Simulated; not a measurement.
**Charge state 0 of Mg_i (void) in GaN (F-43m)**

Wanted: the geometry of Mg_i (void) at charge 0 in GaN (F-43m), and the states that it brings. We take a cell of 54 host atoms with 1 Mg put in.

Method: plane-wave PAW DFT, r2SCAN; relaxation and single points of a defect supercell.

### Step 1. The structure

The cell holds 55 atoms: 27 Ga, 27 N and 1 Mg. Cell: a = 9.542 Å, b = 9.542 Å, c = 9.542 Å, α = 60.0°, β = 60.0°, γ = 60.0°. It derives from GaN (space group F-43m). Nearest the centre at fractional (0.250, 0.250, 0.917): Mg55 at 0.00 Å, Ga25 at 1.95 Å, Ga7 at 1.95 Å, Ga19 at 1.95 Å, Ga29 at 1.95 Å, N20 at 2.25 Å, N8 at 2.25 Å, N2 at 2.25 Å.

Coordinates:

```xyz
55
Lattice="0.0000 6.7473 6.7473 6.7473 0.0000 6.7473 6.7473 6.7473 0.0000" Properties=species:S:1:pos:R:3 pbc="T T T"
Ga    0.0000    0.0000    0.0000
N     1.1245    1.1245    1.1245
Ga    2.2491    2.2491    0.0000
N     3.3736    3.3736    1.1245
Ga    4.4982    4.4982    0.0000
N     5.6227    5.6227    1.1245
Ga    2.2491    0.0000    2.2491
N     3.3736    1.1245    3.3736
Ga    4.4982    2.2491    2.2491
N     5.6227    3.3736    3.3736
Ga    6.7473    4.4982    2.2491
N     7.8718    5.6227    3.3736
Ga    4.4982    0.0000    4.4982
N     5.6227    1.1245    5.6227
Ga    6.7473    2.2491    4.4982
N     7.8718    3.3736    5.6227
Ga    8.9964    4.4982    4.4982
N    10.1209    5.6227    5.6227
Ga    0.0000    2.2491    2.2491
N     1.1245    3.3736    3.3736
Ga    2.2491    4.4982    2.2491
N     3.3736    5.6227    3.3736
Ga    4.4982    6.7473    2.2491
N     5.6227    7.8718    3.3736
Ga    2.2491    2.2491    4.4982
N     3.3736    3.3736    5.6227
Ga    4.4982    4.4982    4.4982
N     5.6227    5.6227    5.6227
Ga    6.7473    6.7473    4.4982
N     7.8718    7.8718    5.6227
Ga    4.4982    2.2491    6.7473
N     5.6227    3.3736    7.8718
Ga    6.7473    4.4982    6.7473
N     7.8718    5.6227    7.8718
Ga    8.9964    6.7473    6.7473
N    10.1209    7.8718    7.8718
Ga    0.0000    4.4982    4.4982
N     1.1245    5.6227    5.6227
Ga    2.2491    6.7473    4.4982
N     3.3736    7.8718    5.6227
Ga    4.4982    8.9964    4.4982
N     5.6227   10.1209    5.6227
Ga    2.2491    4.4982    6.7473
N     3.3736    5.6227    7.8718
Ga    4.4982    6.7473    6.7473
N     5.6227    7.8718    7.8718
Ga    6.7473    8.9964    6.7473
N     7.8718   10.1209    7.8718
Ga    4.4982    4.4982    8.9964
N     5.6227    5.6227   10.1209
Ga    6.7473    6.7473    8.9964
N     7.8718    7.8718   10.1209
Ga    8.9964    8.9964    8.9964
N    10.1209   10.1209   10.1209
Mg    7.8718    7.8718    3.3736
```

The host's dielectric constants go in as inputs: 6.00 for the electrons alone, 10.56 with the ions, computed on the host (DFPT, PBEsol, on the r2SCAN cell), and a cell off the functional's own equilibrium shifts the ionic part.

The cell's shortest repeat is 9.5 Å.

### Step 2. Relaxing the atoms, r2SCAN

Each atom starts 0.05 Å or so off its site in a random direction: a symmetric start keeps its symmetry, and would miss off-centre moves and Jahn–Teller distortions. Forces are taken on a 2×2×2 shifted mesh.

File q0.relax/input.yaml:

```yaml
crystal:
  lattice:
    - [0.0, 2.24909694, 2.24909694]
    - [2.24909694, 0.0, 2.24909694]
    - [2.24909694, 2.24909694, 0.0]
  atoms:
    - { symbol: Ga, position: [0.0, 0.0, 0.0] }
    - { symbol: "N", position: [0.25, 0.25, 0.25] }
  supercell: [3, 3, 3]
  defects: [{ interstitial: { symbol: Mg, position: [0.25, 0.25, 0.916667] } }]
basis:
  ecutwfc: 500
  xc_grid: 2
hamiltonian:
  xc: r2scan
  pseudopotentials: { kind: paw, paw: { folder: soft_1 } }
kpoints:
  mp_grid: { grid: [2, 2, 2], shift: [0.5, 0.5, 0.5] }
scf:
  occupations: { method: fixed }
  max_iter: 100
output:
  forces: true
  charged_corrections: { epsilon: 6.0, static_epsilon: 10.56 }
relax:
  f_tol: 0.02
  max_steps: 80
  random_displacement: { amplitude: 0.05, seed: 6538 }
checkpoint:
  write: "../q0.relax.run"
  compress: false
  write_wavefunctions: true
  write_every: 100000
```

Run with:

```console
dft run input.yaml --threads 4 --pin off --max-ram 15073MiB --backend cpu --events-out ev --progress --plain --runs-dir out
```

Numbers of over 12 decimals in the logs are rounded to 6 here.

The program printed:

```text
[... repeated set-up lines and file paths are left out, and long positions are rounded to six places ...]
Engine: dft, x86_64-unknown-linux-gnu
Pseudopotentials: kind: paw
Pseudopotential: Ga, paw, valence charge 13, recommended cutoff 500 eV (meta_gga), soft_1/Ga.paw
Pseudopotential: N, paw, valence charge 5, recommended cutoff 500 eV (meta_gga), soft_1/N.paw
Pseudopotential: Mg, paw, valence charge 10, recommended cutoff 500 eV (meta_gga), soft_1/Mg.paw
Functional definition: r2SCAN
  parameter k0 = 0.174
  parameter k1 = 0.065
  parameter a1 = 4.9479
  exchange = r2scan_x(k0 = k0, k1 = k1, a1 = a1)
  correlation = r2scan_c
Crystal: 55 atoms, lattice volume = 614.353 Å³
Basis set: ecut = 500 eV, 15593 PW (Γ), exchange–correlation on 144×144×144 points (8 copies of the dense FFT grid, shifted against one another)
Bands: 303, of which v1, the nominal top of the filled ones, is band 248 counted from 1 (247 counted from 0)
Symmetry: 1 space group operations
k-points: 4 of 8 (time reversal used)
Non-local potential: Ga, projectors of the file, l = 0: 2, l = 1: 2, l = 2: 3, l = 3: 1
Non-local potential: N, projectors of the file, l = 0: 2, l = 1: 2, l = 2: 1
Non-local potential: Mg, projectors of the file, l = 0: 3, l = 1: 2, l = 2: 1
PAW form: soft (Blöchl's): semilocal exchange-correlation on the pseudo side does not see the compensation charge
PAW frozen core: Ga, regenerated for the run's functional (the file was generated under x = pbe(κ = 0.804, μ = 0.219515), c = pbe(β = 0.066725))
PAW frozen core: N, regenerated for the run's functional (the file was generated under x = pbe(κ = 0.804, μ = 0.219515), c = pbe(β = 0.066725))
PAW frozen core: Mg, regenerated for the run's functional (the file was generated under x = pbe(κ = 0.804, μ = 0.219515), c = pbe(β = 0.066725))
PAW one-centre angular grid: Ga, 590 points (default); XC on 160 Gauss nodes
PAW one-centre angular grid: N, 302 points (default); XC on 160 Gauss nodes
PAW one-centre angular grid: Mg, 302 points (default); XC on 224 Gauss nodes
Initial density: superposition of atomic densities (chi_scale 0.1, normalization cell, long waves kept (reshape's long-wave potential 0.24 eV rms))
Initial wavefunctions: pseudopotential atomic-orbital guess
Functional: x = r2scan, c = r2scan; τ floored in thin density (d = 2e-4 eV/Å³)
SCF iter   1: F=—  HF=-114686.448261 eV  |F-HF|=—  |Δ(HF+E_count)|=         —  Δρ=1.13e-1  dr2=6.77e1  dr2_τ=7.64e0  ethr=3.10e-3  ⟨swp⟩=5.0  Hψ=3447  notcnv=0  defer=206
preconditioner: auto → Resta (q_TF=auto, 2.633 Å⁻¹)  ε∞=4.5  [insulator: Δε(μ)=0.751 eV  Ē_g=17.796 eV  n_scr=168 (ndim 8)  ℏωp=33.1 eV  f_vac=0.000  ε∞_Penn≈4.5]
SCF iter   2: F=—  HF=-114672.397565 eV  |F-HF|=—  |Δ(HF+E_count)|=    1.41e1  Δρ=5.05e-2  dr2=9.49e0  dr2_τ=9.29e-1  ethr=3.10e-3  ⟨swp⟩=3.0  Hψ=2333  notcnv=0  defer=210
SCF iter   3: F=—  HF=-114673.349752 eV  |F-HF|=—  |Δ(HF+E_count)|=   9.52e-1  Δρ=1.72e-2  dr2=1.39e0  dr2_τ=9.76e-2  ethr=1.91e-3  ⟨swp⟩=3.0  Hψ=2024  notcnv=0  defer=208
SCF iter   4: F=—  HF=-114673.295856 eV  |F-HF|=—  |Δ(HF+E_count)|=   5.39e-2  Δρ=3.65e-3  dr2=5.77e-2  dr2_τ=4.43e-3  ethr=2.81e-4  ⟨swp⟩=2.0  Hψ=1349  notcnv=0  defer=211
SCF iter   5: F=—  HF=-114673.329373 eV  |F-HF|=—  |Δ(HF+E_count)|=   3.35e-2  Δρ=2.18e-3  dr2=2.00e-2  dr2_τ=1.36e-3  ethr=1.16e-5  ⟨swp⟩=2.8  Hψ=2096  notcnv=0  defer=212
SCF iter   6: F=—  HF=-114673.321865 eV  |F-HF|=—  |Δ(HF+E_count)|=   7.51e-3  Δρ=3.67e-4  dr2=9.07e-4  dr2_τ=4.82e-5  ethr=4.04e-6  ⟨swp⟩=2.2  Hψ=2078  notcnv=0  defer=212
SCF iter   7: F=—  HF=-114673.321524 eV  |F-HF|=—  |Δ(HF+E_count)|=   3.40e-4  Δρ=1.22e-4  dr2=6.92e-5  dr2_τ=6.65e-6  ethr=1.83e-7  ⟨swp⟩=2.0  Hψ=2159  notcnv=0  defer=212
SCF iter   8: F=—  HF=-114673.321599 eV  |F-HF|=—  |Δ(HF+E_count)|=   7.49e-5  Δρ=5.93e-5  dr2=1.67e-5  dr2_τ=2.55e-6  ethr=2.02e-9  ⟨swp⟩=4.0  Hψ=4188  notcnv=0
SCF iter   9: F=-114673.321609 eV  HF=-114673.321609 eV  |F-HF|=2.03e-7  |Δ(HF+E_count)|=   9.46e-6  Δρ=1.95e-5  dr2=1.83e-6  dr2_τ=1.42e-7  ethr=2.02e-9  ⟨swp⟩=4.0  Hψ=4141  notcnv=0
SCF 1 converged in 9 iterations: F = -114673.321609 eV  dr2 = 1.83e-6
  greatest PAW one-centre occupation: 1.000 electrons in one spin orbital (limit 2), on the Mg atom at site 54 (counted from 0), in its partial waves of l = 0
relax step   1: F+E_penalty+E_count = -114673.32160855 eV  Δ(F+E_penalty+E_count) = +0.000e0 eV  max|allowed force component| = 8.439e0 eV/Å  Δτ_max = 0.0000 Å  (9 SCF iters, dr2 threshold 1.00e-5 eV, accepted)
[... the SCF cycles and remarks between the steps are left out from here to the last step ...]
relax step   2: F+E_penalty+E_count = -114679.13691307 eV  Δ(F+E_penalty+E_count) = -5.815e0 eV  max|allowed force component| = 3.376e0 eV/Å  Δτ_max = 0.1940 Å  (7 SCF iters, dr2 threshold 1.00e-4 eV, accepted)
relax step   3: F+E_penalty+E_count = -114680.53174660 eV  Δ(F+E_penalty+E_count) = -1.395e0 eV  max|allowed force component| = 3.225e-1 eV/Å  Δτ_max = 0.1645 Å  (7 SCF iters, dr2 threshold 1.00e-4 eV, accepted)
relax step   4: F+E_penalty+E_count = -114680.57445311 eV  Δ(F+E_penalty+E_count) = -4.271e-2 eV  max|allowed force component| = 5.403e-2 eV/Å  Δτ_max = 0.0256 Å  (6 SCF iters, dr2 threshold 6.50e-6 eV, accepted)
SCF iter   1: F=—  HF=-114680.574891 eV  |F-HF|=—  |Δ(HF+E_count)|=         —  Δρ=1.98e-4  dr2=1.46e-4  dr2_τ=7.64e-4  ethr=3.17e-7  ⟨swp⟩=4.0  Hψ=2733  notcnv=0  defer=211
SCF iter   2: F=—  HF=-114680.574991 eV  |F-HF|=—  |Δ(HF+E_count)|=   1.00e-4  Δρ=1.06e-4  dr2=4.17e-5  dr2_τ=6.85e-7  ethr=2.94e-8  ⟨swp⟩=2.0  Hψ=2300  notcnv=0  defer=201
SCF iter   3: F=—  HF=-114680.574953 eV  |F-HF|=—  |Δ(HF+E_count)|=   3.74e-5  Δρ=2.39e-5  dr2=3.81e-6  dr2_τ=5.14e-7  ethr=8.41e-9  ⟨swp⟩=2.0  Hψ=1987  notcnv=0  defer=201
SCF iter   4: F=—  HF=-114680.574953 eV  |F-HF|=—  |Δ(HF+E_count)|=   3.12e-7  Δρ=9.28e-6  dr2=4.76e-7  dr2_τ=5.17e-8  ethr=7.69e-10  ⟨swp⟩=2.0  Hψ=1987  notcnv=0  defer=201
SCF iter   5: F=-114680.574953 eV  HF=-114680.574953 eV  |F-HF|=1.85e-8  |Δ(HF+E_count)|=   2.60e-8  Δρ=3.30e-6  dr2=8.13e-8  dr2_τ=2.12e-9  ethr=2.02e-11  ⟨swp⟩=4.0  Hψ=4109  notcnv=0
SCF 5 converged in 5 iterations: F = -114680.574953 eV  dr2 = 8.13e-8
relax step   5: F+E_penalty+E_count = -114680.57495310 eV  Δ(F+E_penalty+E_count) = -5.000e-4 eV  max|allowed force component| = 7.893e-3 eV/Å  Δτ_max = 0.0033 Å  (5 SCF iters, accepted)
NSCF: frozen V_eff on 4 k-points
the band table was solved once a step of the walk had ended and its energy, with any forces and stress, was formed, with the checks that follow a solve (4773 applications of the Hamiltonian). They found nothing against the state; [...]
iter 1 solved again at ethr=1.64e-11 eV; its pass at ethr=3.10e-3 eV (dr2=8.14e-8 eV) is discarded
SCF iter   1: F=—  HF=-114680.574953 eV  |F-HF|=—  |Δ(HF+E_count)|=         —  Δρ=3.30e-6  dr2=8.13e-8  dr2_τ=2.12e-9  ethr=1.64e-11  ⟨swp⟩=1.0  Hψ=3372  notcnv=0
SCF iter   2: F=-114680.574953 eV  HF=-114680.574953 eV  |F-HF|=3.06e-10  |Δ(HF+E_count)|=  4.95e-10  Δρ=2.04e-6  dr2=3.58e-8  dr2_τ=5.85e-10  ethr=1.64e-11  ⟨swp⟩=3.0  Hψ=3212  notcnv=0
SCF 6 converged in 2 iterations: F = -114680.574953 eV  dr2 = 3.58e-8
NSCF: frozen V_eff on 4 k-points
the band table was solved once a step of the walk had ended and its energy, with any forces and stress, was formed, with the checks that follow a solve (3599 applications of the Hamiltonian). They found nothing against the state; [...]
SCF converged after 2 iterations
Free energy (F): -114680.574953 eV
Harris-Foulkes:  -114680.574953 eV  (|F-HF|=3.06e-10)
Internal energy: -114680.574953 eV  (E = F + TS)
E sigma→0 (E₀):  -114680.574953 eV
Fermi energy:    13.389559 eV
--- Per-component energies (eV) ---
  E_band       = -598.857800
  E_kinetic    = 6589.499250
  E_local      = -39319.677619  (includes V_loc(G=0)·N_el)
  E_nonlocal   = -1242.819873
  E_hartree    = 24615.176254
  E_xc         = -3166.994454
  E_vxc        = -3837.143876  (∫ρ·V_xc dr)
  E_paw        = -58102.935916  (= ΣΔE_a)
  E_vpaw       = -12229.018661  (= ΣTr[D̂ρ^β])
  E_aug_tail   = 0.000577  (compensation charges beyond the density's cutoff)
  E_vtau       = 209.952331  (kinetic-family band-sum trace: ∫τ·v_τ [+ j·A + Jᵃ·Aᵃ] dr)
  E_ewald      = -44034.365949
  E_core_change = -18.457222  (= ΣΔE_core)
  E_smearing   = -0.000000  (= −TS)
  E_closure    = -0.000000  (closes the sum)
  Σ components = -114680.574953   (vs F -114680.574953, Δ=0.00e0)
--- Forces (eV/Å), atoms counted from 1 ---
  atom   1  Ga    -0.00060801     0.00101567     0.00112018
  atom   2  N      0.00012985     0.00060164    -0.00279808
  [... 4 atoms left out ...]
  atom   7  Ga    -0.00613087     0.00599124     0.00779643
  atom   8  N     -0.00412686     0.00068704     0.00061865
  [... 3 atoms left out ...]
  atom  12  N      0.00051489    -0.00222830     0.00051855
  [... 6 atoms left out ...]
  atom  19  Ga     0.00541963    -0.00696379     0.00788842
  atom  20  N      0.00059013    -0.00417505     0.00079161
  [... 4 atoms left out ...]
  atom  25  Ga    -0.00348517    -0.00472193    -0.00372844
  [... 3 atoms left out ...]
  atom  29  Ga     0.00308525     0.00363319    -0.00396460
  atom  30  N      0.00051205     0.00063190    -0.00429656
  [... 24 atoms left out ...]
  atom  55  Mg     0.00349127     0.00528741     0.00495895
  max |Σ_I F_I| component: 1.15e-3 eV/Å
--- Band table (eV) ---
  k-point 0: bands = ["-67.8528", "-32.9846", "-32.9840", "-32.9840", [... 295 left out ...] "19.7838", "20.0127", "20.0130", "20.1856"]
  k-point 1: bands = ["-67.8528", "-32.9846", "-32.9840", "-32.9840", [... 295 left out ...] "19.2977", "19.4480", "19.6072", "19.7896"]
  [... further k-points left out ...]
--- Relaxed structure (5 steps of the walk, 5 accepted, 0 SCFs on fresh bases) ---
  F+E_penalty+E_count = -114680.57495310 eV   max|allowed force component| = 7.893e-3 eV/Å
  atoms:
    - { symbol: Ga, position: [0.000567, 0.000406, -0.001022] }
    - { symbol: N, position: [0.087856, 0.087686, 0.079099] }
    [... 4 atoms left out ...]
    - { symbol: Ga, position: [-0.037561, 0.345787, 0.012809] }
    - { symbol: N, position: [0.087903, 0.412124, 0.079105] }
    [... 3 atoms left out ...]
    - { symbol: N, position: [0.087868, 0.412104, 0.754672] }
    [... 6 atoms left out ...]
    - { symbol: Ga, position: [0.345962, -0.037731, 0.012814] }
    - { symbol: N, position: [0.412313, 0.087708, 0.079108] }
    [... 4 atoms left out ...]
    - { symbol: Ga, position: [0.346002, 0.345776, 0.012780] }
    [... 3 atoms left out ...]
    - { symbol: Ga, position: [0.345993, 0.345803, 0.629258] }
    - { symbol: N, position: [0.412314, 0.412125, 0.754695] }
    [... 24 atoms left out ...]
    - { symbol: Mg, position: [0.250039, 0.249888, 0.916867] }
```

Wall time 3.2 min (4 threads of AMD EPYC 7R13 (Zen 3), shared host); peak memory 5.4 GiB; 13 min of CPU time.

Relaxation path:

```csv
step,energy less that of the first step (eV),largest force component (eV/Å)
1,0.0000,8.4394
2,-5.8153,3.3762
3,-7.2101,0.3225
4,-7.2528,0.0540
5,-7.2533,0.0079
```

The atoms that moved most (Å, from the sites as typed, ahead of the random displacement, the mean shift of all atoms taken out):

```
atom      dx      dy      dz  length
Ga25   0.169   0.170   0.169   0.293
 Ga7   0.170  -0.169  -0.169   0.293
Ga19  -0.169   0.170  -0.169   0.293
Ga29  -0.169  -0.169   0.170   0.293
 N26   0.088   0.088   0.088   0.153
 N28  -0.087  -0.087   0.087   0.150
 N44   0.087  -0.087  -0.087   0.150
 N32  -0.087   0.087  -0.087   0.150
```

The largest force component ends at 0.0079 eV/Å, within the tolerance of 0.02 eV/Å. The energy fell by 7.25 eV, counted from the randomly displaced start.

Neighbours of Mg55 at the end:

```csv
atom,distance (Å)
N12,2.189
N2,2.189
N24,2.189
N8,2.189
N30,2.190
N20,2.190
Ga7,2.241
Ga29,2.241
Ga19,2.241
Ga25,2.242
```

[end of part 1 of 2]

[Logs are printed without paths, hosts, clocks, repeated set-up lines and the standing remarks that a program may print on its own settings, such as how far it seeks lower states.]

[Hosts, paths, dates, database ids (printed as entryN), source tags and the programs' standing remarks are cut or masked in the printed files.]

[A defect's name tells the site on which it was built; relaxed atoms can leave that site.]

[For some hosts the program warned that the k-mesh of the response run may be too coarse for force constants and the static dielectric constant; such warnings are not shown here.]
